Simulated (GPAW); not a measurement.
Planning a run of GPAW 26.7.0 on Te3As2 (Kalgoorlieite). The input:

```python
import json
import numpy as np
from gpaw.mpi import world
from ase import Atoms
from gpaw import GPAW, PW, FermiDirac

atoms = Atoms(['Te', 'Te', 'Te', 'Te', 'Te', 'Te', 'As', 'As', 'As', 'As'],
    cell=[[7.1786500000, -2.0099500000, 0.0000000000],
      [7.1786500000, 2.0099500000, 0.0000000000],
      [-0.8811692412, 0.0000000000, 9.8597029250]],
    scaled_positions=[[0.0289000000, 0.0289000000, 0.2868000000],
      [0.9711000000, 0.9711000000, 0.7132000000],
      [0.7777000000, 0.7777000000, 0.3390000000],
      [0.2223000000, 0.2223000000, 0.6610000000],
      [0.3744000000, 0.3744000000, 0.0355000000],
      [0.6256000000, 0.6256000000, 0.9645000000],
      [0.2026000000, 0.2026000000, 0.1408000000],
      [0.7974000000, 0.7974000000, 0.8592000000],
      [0.6133000000, 0.6133000000, 0.4406000000],
      [0.3867000000, 0.3867000000, 0.5594000000]],
    pbc=(True, True, True))
calc = GPAW(mode=PW(450),
    xc='LDA',
    kpts={'size': (6, 6, 4), 'gamma': True},
    occupations=FermiDirac(0.001),
    nbands=-11,
    convergence={'density': 1e-6, 'bands': -3},
    maxiter=100,
    txt='gs.txt')
atoms.calc = calc
res = {'energy': atoms.get_potential_energy()}
kpts = calc.get_ibz_k_points()
res['kpts'] = kpts
res['eigenvalues'] = [calc.get_eigenvalues(kpt=k) for k in range(len(kpts))]
res['n_electrons'] = calc.get_number_of_electrons()
calc.write('gs.gpw')

if world.rank == 0:
    with open('result.json', 'w') as f:
        json.dump(res, f, default=lambda x: x.tolist())
```

```sh
mpirun -n 8 gpaw python run.py
```

Q: Estimate wall time and host memory on 8 MPI ranks of Arm Neoverse V1, shared host.

It took 3 min; on shared hardware allow 89 s to 5.9 min. Peak host memory was 2.4 GiB.

[Paths, hosts, dates, memory and timing lines, banners, echoed tables and standing remarks are left out of the program output.]

[Logs are printed without paths, hosts, clocks, repeated set-up lines and the standing remarks that a program may print on its own settings, such as how far it seeks lower states.]

[Runs of the session that timed out or met a known fault of the program may be left out.]

[Hosts, paths, dates, database ids (printed as entryN), source tags and the programs' standing remarks are cut or masked in the printed files.]
